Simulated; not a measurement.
# CdTe (F-43m): a band-gap study from PBE to G0W0 at the band limit

Wanted: the gap of CdTe (F-43m) by functionals, hybrids and G0W0, carried to the basis limit, with what remains uncertain.

Calculated with an electronic-structure code; density functionals, hybrids, G0W0, plane waves, PAW.

**Experimental background.**

- Gap 1.48 ± 0.02 eV: direct optical gap from Tauc analysis, 1.5 h deposition; UV-vis diffuse reflectance; film (electrodeposited 1.5 h on FTO, Te-rich) (“Electrodeposition of CdTe Thin Films for Solar Energy Water Splitting”, 2020, pmc:7177234).

- Gap 1.592 eV: near-band-edge L1 bound-exciton energy extrapolated to 0 K (Varshni), slightly below the true gap; temperature-dependent photoluminescence; 0 K; bulk crystal (vertical Bridgman single crystal) (“Photoluminescence characteristics of Cd1-xMnxTe single crystals grown by the vertical Bridgman method”, 2012, pmc:3275455).

- Gap 1.32 ± 0.02 eV: direct optical gap from Tauc analysis, 2.5 h deposition; UV-vis diffuse reflectance; film (electrodeposited 2.5 h on FTO, nearly stoichiometric) (“Electrodeposition of CdTe Thin Films for Solar Energy Water Splitting”, 2020, pmc:7177234).

This is a report of a sequence of runs, with most program output left out.

In doubt: masses and optical values from hybrid runs of this build are listed as unsure (step 13), which bears on the screening that GW takes from such a start.

## 1. The starting structure

The structure is cubic, space group F-43m (No. 216). The conventional cell has a = 6.480 Å, b = 6.480 Å, c = 6.480 Å, α = 90.00°, β = 90.00°, γ = 90.00°. Nearest to Cd lie 4 Te at 2.81 Å. Te has 4 Cd at 2.81 Å nearest. Farther neighbours and most contacts between anions are not listed.

The cell and positions come from the Crystallography Open Database and are kept as given unless a step says otherwise. Spin-orbit coupling is left out unless a step names it. The default PAW set here is soft_2. Its files were made with PBE.

## 2. PBE bands

Levels along a band path, at the cheap level, show where the edges lie and whether the meshes to come will hold them.

This step: DFT, PBE, plane waves, PAW.

input.yaml

```yaml
crystal:
  lattice:
    - [0.0, 3.24, 3.24]
    - [3.24, 0.0, 3.24]
    - [3.24, 3.24, 0.0]
  atoms:
    - { symbol: Cd, position: [0.0, 0.0, 0.0] }
    - { symbol: Te, position: [0.25, 0.25, 0.25] }
kpoints:
  mp_grid: { grid: [6, 6, 6] }
  band_path:
    path:
      - [[0.0, 0.0, 0.0], [-0.5, -0.5, 0.0], [-0.375, -0.375, 0.25]]
      - [[-0.375, 0.0, 0.375], [0.0, 0.0, 0.0], [0.0, 0.0, 0.5], [-0.5, -0.25, 0.25], [-0.5, -0.5, 0.0]]
    npoints: 10
hamiltonian:
  xc: pbe
scf:
  occupations: { method: fermi_dirac, width: 0.02 }
  n_extra_bands: 4
output:
  eigenvalues: true
  write_density: true
  write_potential: true
  elf: true
  volumetric_format: npy
```

Command:

```console
dft run input.yaml --threads 3 --pin off --max-ram 92160MiB --backend cuda --events-out ev --progress --plain --runs-dir out --devices 1 --max-vram 13GiB  # rebuilt from the run's record
```

It took 3.7 s on 1 × NVIDIA H100 80GB HBM3 (shared by 6 runs) with 3 threads of AMD EPYC 7R13 (Zen 3), shared host; peak memory 0.96 GiB.

Numbers from this step:

```yaml
filled_bands: 18
gap: 0.7723 eV
valence_top_at: Γ
conduction_bottom_at: Γ
least_direct_gap: 0.7723 eV
```

The gap is direct, at Γ.

The electronic bands at the labelled points (eV, zero at the top of the highest nominally filled band):

```csv
point,band 15,band 16,band 17,band 18,band 19,band 20,band 21,band 22
Γ,-8.02,0.00,0.00,0.00,0.77,4.62,4.62,4.62
halfway,-7.99,-2.66,-1.08,-1.08,2.95,3.34,6.49,6.49
X,-7.53,-4.30,-1.86,-1.86,2.62,2.68,8.82,9.14
halfway,-7.51,-4.27,-2.15,-1.78,2.72,3.25,8.09,8.49
U,-7.48,-4.20,-2.55,-1.54,2.91,4.52,7.35,7.47
jump to K,-7.48,-4.20,-2.55,-1.54,2.91,4.52,7.35,7.47
halfway,-7.96,-3.01,-1.49,-0.45,2.83,4.89,5.33,5.45
Γ,-8.02,0.00,0.00,0.00,0.77,4.62,4.62,4.62
halfway,-8.02,-2.72,-0.43,-0.43,1.99,5.17,5.17,5.37
L,-7.67,-4.42,-0.77,-0.77,1.82,5.21,5.21,7.07
halfway,-7.57,-4.23,-2.06,-1.26,3.24,4.61,5.99,7.20
W,-7.45,-4.18,-2.32,-2.19,4.26,4.69,5.57,6.32
halfway,-7.49,-4.25,-2.10,-2.04,3.32,3.32,7.46,7.56
X,-7.53,-4.30,-1.86,-1.86,2.62,2.68,8.82,9.14
```

Valence density in the ac plane of a cell with a along [110], b along [-110] and c along [001] of the cube at fractional y = 0.000, with atoms of Cd and Te within 0.2 Å of it. It is the smooth field of the valence electrons, not physical close to the nuclei.

Values in e/Å³, 10 rows by 16 columns, each cell a mean:
```
11  2  0  0  0  0  1  8 11  2  0  0  0  0  1  8
 1  0  1  3  4  1  0  0  1  0  1  3  4  1  0  0
 0  0  1  9 12  2  0  0  0  0  1  9 12  2  0  0
 0  0  0  2  2  1  0  0  0  0  0  2  2  1  0  0
 0  0  0  0  0  0  0  0  0  0  0  0  0  0  0  0
 0  0  0  0  0  0  0  0  0  0  0  0  0  0  0  0
 0  0  0  0  0  0  0  0  0  0  0  0  0  0  0  0
 0  0  0  0  0  0  0  0  0  0  0  0  0  0  0  0
 1  0  0  0  0  0  0  1  1  0  0  0  0  0  0  1
15  2  0  0  0  0  1 11 15  2  0  0  0  0  1 11
```
Columns run along a (9.2 Å), rows up along c (6.5 Å), edges of the conventional cell, whose origin can differ from the input's. Atoms in or near the plane, at fractional coordinates: Cd at (0.50, 0.00), Cd at (0.00, 0.00), Te at (0.75, 0.75), Te at (0.25, 0.75).

ELF in the ac plane of a cell with a along [110], b along [-110] and c along [001] of the cube at fractional y = 0.000, with atoms of Cd and Te within 0.2 Å of it. It is the smooth field of the valence electrons, not physical close to the nuclei.

Ten even steps from '0' (0.01) to '9' (0.83), each cell a mean:
```
86325777632588632577763258
54247766762355424776676235
32366434674223236643467422
12575200367321257520036732
13675100367411367510036741
02675312467410267531246741
01476555676200147655567620
00257777764100025777776410
00024666531000002466653100
00001233210000000123321000
00000000000000000000000000
00000000000000000000000000
00000000000000000000000000
11100000000111110000000011
22110000011222211000001122
43211000012334321100001233
75321111112467532111111246
97422454323589742245432358
```
Columns run along a (9.2 Å), rows up along c (6.5 Å), edges of the conventional cell, whose origin can differ from the input's. Atoms in or near the plane, at fractional coordinates: Cd at (0.50, 0.00), Cd at (0.00, 0.00), Te at (0.75, 0.75), Te at (0.25, 0.75).

## 3. LDA

Another semilocal functional, at almost no cost, to see the spread among them.

This step: DFT, LDA, plane waves, PAW.

input.yaml

```yaml
crystal:
  lattice:
    - [0.0, 3.24, 3.24]
    - [3.24, 0.0, 3.24]
    - [3.24, 3.24, 0.0]
  atoms:
    - { symbol: Cd, position: [0.0, 0.0, 0.0] }
    - { symbol: Te, position: [0.25, 0.25, 0.25] }
kpoints:
  mp_grid: { grid: [6, 6, 6] }
  band_path:
    path:
      - [0.0, 0.0, 0.0]
      - [-0.5, -0.5, 0.0]
      - [-0.375, -0.375, 0.25]
      - [-0.375, 0.0, 0.375]
      - [0.0, 0.0, 0.5]
      - [-0.5, -0.25, 0.25]
    npoints: 1
hamiltonian:
  xc: lda
scf:
  occupations: { method: fixed }
  n_extra_bands: 4
output:
  eigenvalues: true
```

Run time: 3.5 s. Hardware: 1 × NVIDIA H100 80GB HBM3 (shared by 6 runs) with 3 threads; peak memory 0.93 GiB; 4.2 s of CPU time.

Numbers from this step:

| Item | Value |
| --- | --- |
| gap | 0.5105 eV |
| valence top at | Γ |
| conduction bottom at | Γ |
| least direct gap | 0.5105 eV |

The gap stands −0.26 eV against PBE.

## 4. PBE+SOC

Spin-orbit coupling can split or shift the edges; a non-collinear run measures by how much.

This step: DFT, PBE with spin-orbit coupling, plane waves, PAW.

Edit input.yaml of step 3 so:

```diff
@@ -20,6 +20,9 @@
 hamiltonian:
-  xc: lda
+  xc: pbe
 scf:
-  occupations: { method: fixed }
-  n_extra_bands: 4
+  occupations: { method: fermi_dirac, width: 0.02 }
+  n_extra_bands: 8
+magnetization:
+  noncollinear: true
+  spin_orbit: true
 output:
```

It took 4.1 s on 1 × NVIDIA H100 80GB HBM3 (shared by 6 runs) with 3 threads; peak memory 0.99 GiB.

Numbers from this step:

```yaml
gap: 0.5034 eV
valence_top_at: Γ
conduction_bottom_at: Γ
least_direct_gap: 0.5034 eV
```

The gap stands −0.27 eV against PBE.

## 5. r2SCAN

The meta-GGA depends on the orbitals through the kinetic-energy density, which usually opens the gap somewhat.

This step: DFT, r2SCAN, plane waves, PAW.

input.yaml, the sections that differ from step 4:

```yaml
hamiltonian:
  xc: r2scan
scf:
  occupations: { method: fixed }
  n_extra_bands: 4
output:
  eigenvalues: true
  write_density: true
  write_potential: true
  elf: true
  volumetric_format: npy
# crystal, kpoints: as in step 4
# magnetization: removed
```

It took 5.8 s on 1 × NVIDIA H100 80GB HBM3 (shared by 6 runs) with 3 threads; peak memory 1 GiB; 5.2 s of CPU time.

Numbers from this step:

```
gap                  : 1.280 eV
valence top at       : Γ
conduction bottom at : Γ
least direct gap     : 1.280 eV
```

The gap stands +0.51 eV against PBE.

## 6. HSE06

The screened hybrid is the usual rung above semilocal functionals: a quarter of exact exchange, cut off beyond a few ångström.

This step: DFT, HSE06, plane waves, PAW.

input.yaml, the sections that differ from step 5:

```yaml
kpoints:
  mp_grid: { grid: [4, 4, 4] }
  band_path:
    path:
      - [0.0, 0.0, 0.0]
      - [-0.5, -0.5, 0.0]
      - [-0.375, -0.375, 0.25]
      - [-0.375, 0.0, 0.375]
      - [0.0, 0.0, 0.5]
      - [-0.5, -0.25, 0.25]
    npoints: 1
hamiltonian:
  xc: hse06
output:
  eigenvalues: true
# crystal, scf: as in step 5
```

The job ended after 12 s (1 × NVIDIA H100 80GB HBM3 (shared by 6 runs) with 3 threads; peak memory 1.1 GiB).

This step gave:

```yaml
gap: 1.654 eV
valence_top_at: Γ
conduction_bottom_at: Γ
least_direct_gap: 1.654 eV
```

The gap stands +0.88 eV against PBE.

## 7. PBE0

PBE0 keeps its quarter of exact exchange at all distances, which suits crystals with ε∞ near 4 best.

This step: DFT, PBE0, plane waves, PAW.

Edit input.yaml of step 6 so:

```diff
@@ -20,3 +20,3 @@
 hamiltonian:
-  xc: hse06
+  xc: pbe0
 scf:
```

Run time: 13 s. Hardware: 1 × NVIDIA H100 80GB HBM3 (shared by 6 runs) with 3 threads; peak memory 1.1 GiB.

Numbers from this step:

```
gap                  : 2.295 eV
valence top at       : Γ
conduction bottom at : Γ
least direct gap     : 2.295 eV
```

The gap stands +1.52 eV against PBE.

## 8. DDH-PBE0

Here the share of exact exchange is set once to one over ε∞ of the semilocal ground state, the screening that GW applies at long range.

This step: DFT, dielectric-dependent PBE0 (fraction 1/eps_inf of PBE), plane waves, PAW.

Edit input.yaml of step 7 so:

```diff
@@ -8,2 +8,3 @@
     - { symbol: Te, position: [0.25, 0.25, 0.25] }
+  host: atoms
 kpoints:
@@ -20,3 +21,6 @@
 hamiltonian:
-  xc: pbe0
+  xc:
+    exchange: pbe
+    correlation: pbe
+    exx: { coeff: inverse_dielectric }
 scf:
```

Elapsed: 21 s, on 1 × NVIDIA H100 80GB HBM3 (shared by 6 runs) with 3 threads; peak memory 1.2 GiB.

This step gave:

```
gap                     : 1.450 eV
valence top at          : Γ
conduction bottom at    : Γ
least direct gap        : 1.450 eV
exact-exchange fraction : 0.1154
```

The gap stands +0.68 eV against PBE; the share of exchange is 0.115, one over an ε∞ of 8.7.

## 9. Dielectric tensor

The response to a uniform field gives ε∞, a yardstick for the screening that GW builds on its mesh.

This step: dielectric response by perturbation theory, PBE, plane waves, PAW.

input.yaml

```yaml
crystal:
  lattice:
    - [0.0, 3.24, 3.24]
    - [3.24, 0.0, 3.24]
    - [3.24, 3.24, 0.0]
  atoms:
    - { symbol: Cd, position: [0.0, 0.0, 0.0] }
    - { symbol: Te, position: [0.25, 0.25, 0.25] }
kpoints:
  mp_grid: { grid: [6, 6, 6] }
hamiltonian:
  xc: pbe
scf:
  occupations: { method: fixed }
dielectric: {}
```

Elapsed: 30 s, on 1 × NVIDIA H100 80GB HBM3 (shared by 6 runs) with 3 threads; peak memory 1.4 GiB.

This step gave:

* stated error of ε∞: 0.024

One over ε∞ averages 0.12, well under the quarter of exact exchange in PBE0, which by this rule of thumb may open the gap too far.

High-frequency dielectric tensor:

```
8.67 0.00 0.00
0.00 8.67 0.00
0.00 0.00 8.67
```

## 10. G0W0, 4×4×4 mesh, 71 empty bands, screening to 60 eV

G0W0 replaces the xc potential by the self-energy, built once from these orbitals. Only a window of levels is corrected, while the sums run over the empty bands that the input names.

This step: G0W0 on PBE, plane waves, PAW.

input.yaml, the sections that differ from step 9:

```yaml
kpoints:
  mp_grid: { grid: [4, 4, 4] }
gw:
  n_empty_bands: 71
  ecut_chi: 60
  qp_bands: [v2, c2]
  qp_kpoints: band_edges
  screening: { model: contour_deformation }
# crystal, hamiltonian, scf: as in step 9
# dielectric: removed
```

Elapsed: 5.6 s, on 1 × NVIDIA H100 80GB HBM3 (shared by 6 runs) with 3 threads; peak memory 1.1 GiB; 7 s of CPU time.

This step gave:

```
bands summed                                 : 89
RPA ε∞ on this mesh (eigenvalues)            : 26.14, 26.14, 26.14
plane waves in the screening matrix          : 65
G0W0 gap on the mesh                         : 1.356 eV
k of the valence top                         : 0, 0, 0
k of the conduction bottom                   : 0, 0, 0
starting gap on the mesh                     : 0.7616 eV
least direct G0W0 gap on the computed points : 1.356 eV
```

The gap on the mesh goes from 0.76 eV to 1.36 eV, a correction of +0.59 eV. Between the two edge states, bare exchange in place of the xc potential would open the gap by 6.00 eV, and correlation takes back 5.40 eV.

## 11. G0W0, 4×4×4 mesh, 203 empty bands, screening to 120 eV

Bands and screening cutoff are moved together, since each hides the error of the other.

Edit input.yaml of step 10 so:

```diff
@@ -15,4 +15,4 @@
 gw:
-  n_empty_bands: 71
-  ecut_chi: 60
+  n_empty_bands: 203
+  ecut_chi: 120
   qp_bands: [v2, c2]
```

Run time: 8.3 s. Hardware: 1 × NVIDIA H100 80GB HBM3 (shared by 6 runs) with 3 threads; peak memory 1.2 GiB.

This step gave:

| Item | Value |
| --- | --- |
| bands summed | 221 |
| RPA ε∞ on this mesh (eigenvalues) | 26.12, 26.12, 26.12 |
| plane waves in the screening matrix | 181 |
| G0W0 gap on the mesh | 1.371 eV |
| k of the valence top | 0, 0, 0 |
| k of the conduction bottom | 0, 0, 0 |
| starting gap on the mesh | 0.7616 eV |
| least direct G0W0 gap on the computed points | 1.371 eV |

Against the run with 4×4×4 mesh, 71 empty bands, screening to 60 eV, the gap moves by +0.016 eV.

## 12. G0W0, 4×4×4 mesh, 436 empty bands, screening to 200 eV

Edit input.yaml of step 11 so:

```diff
@@ -15,4 +15,4 @@
 gw:
-  n_empty_bands: 203
-  ecut_chi: 120
+  n_empty_bands: 436
+  ecut_chi: 200.0
   qp_bands: [v2, c2]
```

Elapsed: 13 s, on 1 × NVIDIA H100 80GB HBM3 (shared by 6 runs) with 3 threads; peak memory 1.5 GiB.

Numbers from this step:

```yaml
bands_summed: 454
rpa_eps_infinity_on_this_mesh_eigenvalues: 26.07, 26.07, 26.07
plane_waves_in_the_screening_matrix: 411
q_points_in_the_mesh: 64
g0w0_gap_on_the_mesh: 1.351 eV
k_of_the_valence_top: 0, 0, 0
k_of_the_conduction_bottom: 0, 0, 0
starting_gap_on_the_mesh: 0.7616 eV
z_at_the_valence_top: 0.7362
z_at_the_conduction_bottom: 0.7580
least_direct_g0w0_gap_on_the_computed_points: 1.351 eV
```

Against the run with 4×4×4 mesh, 203 empty bands, screening to 120 eV, the gap moves by −0.02 eV.

Limits: finite bands, cutoff and mesh; mesh may overstate the screening; no spin-orbit coupling; coarse k mesh. v1 is the top filled band, c1 the lowest empty one. Levels before and after the correction, in eV, zero at the valence-band top of each column:

```csv
,conduction bottom,valence top
Kohn-Sham,0.76,0.00
G0W0,1.35,0.00
```

```csv
,level,occupation,energy (eV)
Kohn-Sham,Γ v2-v1,2,0.000
Kohn-Sham,Γ c1,0,0.762
Kohn-Sham,Γ c2,0,4.600
G0W0,Γ v2-v1,2,0.000
G0W0,Γ c1,0,1.351
G0W0,Γ c2,0,5.222
```

How the two edges are built up, in eV (the quasiparticle level is the starting level plus Σx plus Σc less Vxc):

```csv
run,edge,start,Σx,Σc,Vxc,Z,QP
89 bands,valence top,7.49,-17.92,1.85,-15.88,0.74,7.31
89 bands,conduction bottom,8.25,-9.35,-3.56,-13.31,0.76,8.66
221 bands,valence top,7.49,-17.92,1.52,-15.88,0.74,6.98
221 bands,conduction bottom,8.25,-9.35,-3.87,-13.31,0.76,8.35
454 bands,valence top,7.49,-17.92,1.41,-15.88,0.74,6.87
454 bands,conduction bottom,8.25,-9.35,-4.00,-13.31,0.76,8.22
```

## 13. G0W0@HSE06, 4×4×4 mesh, 203 empty bands, screening to 120 eV

The same correction from a different start measures what one shot leaves open. Bands and cutoff differ from the step before, so it is read against an earlier run that matches them.

This step: G0W0 on HSE06, plane waves, PAW.

Edit input.yaml of step 12 so:

```diff
@@ -11,3 +11,3 @@
 hamiltonian:
-  xc: pbe
+  xc: hse06
 scf:
@@ -15,4 +15,4 @@
 gw:
-  n_empty_bands: 436
-  ecut_chi: 200.0
+  n_empty_bands: 203
+  ecut_chi: 120
   qp_bands: [v2, c2]
```

Run time: 21 s. Hardware: 1 × NVIDIA H100 80GB HBM3 (shared by 6 runs) with 3 threads; peak memory 1.3 GiB; 25 s of CPU time.

This step gave:

| Property | Result |
| --- | --- |
| bands summed | 221 |
| RPA ε∞ on this mesh (eigenvalues) | 8.864, 8.864, 8.864 |
| plane waves in the screening matrix | 181 |
| G0W0 gap on the mesh | 1.900 eV |
| k of the valence top | 0, 0, 0 |
| k of the conduction bottom | 0, 0, 0 |
| starting gap on the mesh | 1.654 eV |
| least direct G0W0 gap on the computed points | 1.900 eV |

Against the run with 4×4×4 mesh, 203 empty bands, screening to 120 eV on PBE, the gap moves by +0.53 eV, while the start moved by +0.89 eV.

(Part 1 of 2 ends here.)

[Paths, hosts, dates, memory and timing lines, banners, echoed tables and standing remarks are left out of the program output.]

[Logs are printed without paths, hosts, clocks, repeated set-up lines and the standing remarks that a program may print on its own settings, such as how far it seeks lower states.]

[Runs of the session that timed out or met a known fault of the program may be left out.]

[Cells called generated may have been cut or substituted from an entry of the Crystallography Open Database or the Materials Project.]

[Hosts, paths, dates, database ids (printed as entryN), source tags and the programs' standing remarks are cut or masked in the printed files.]
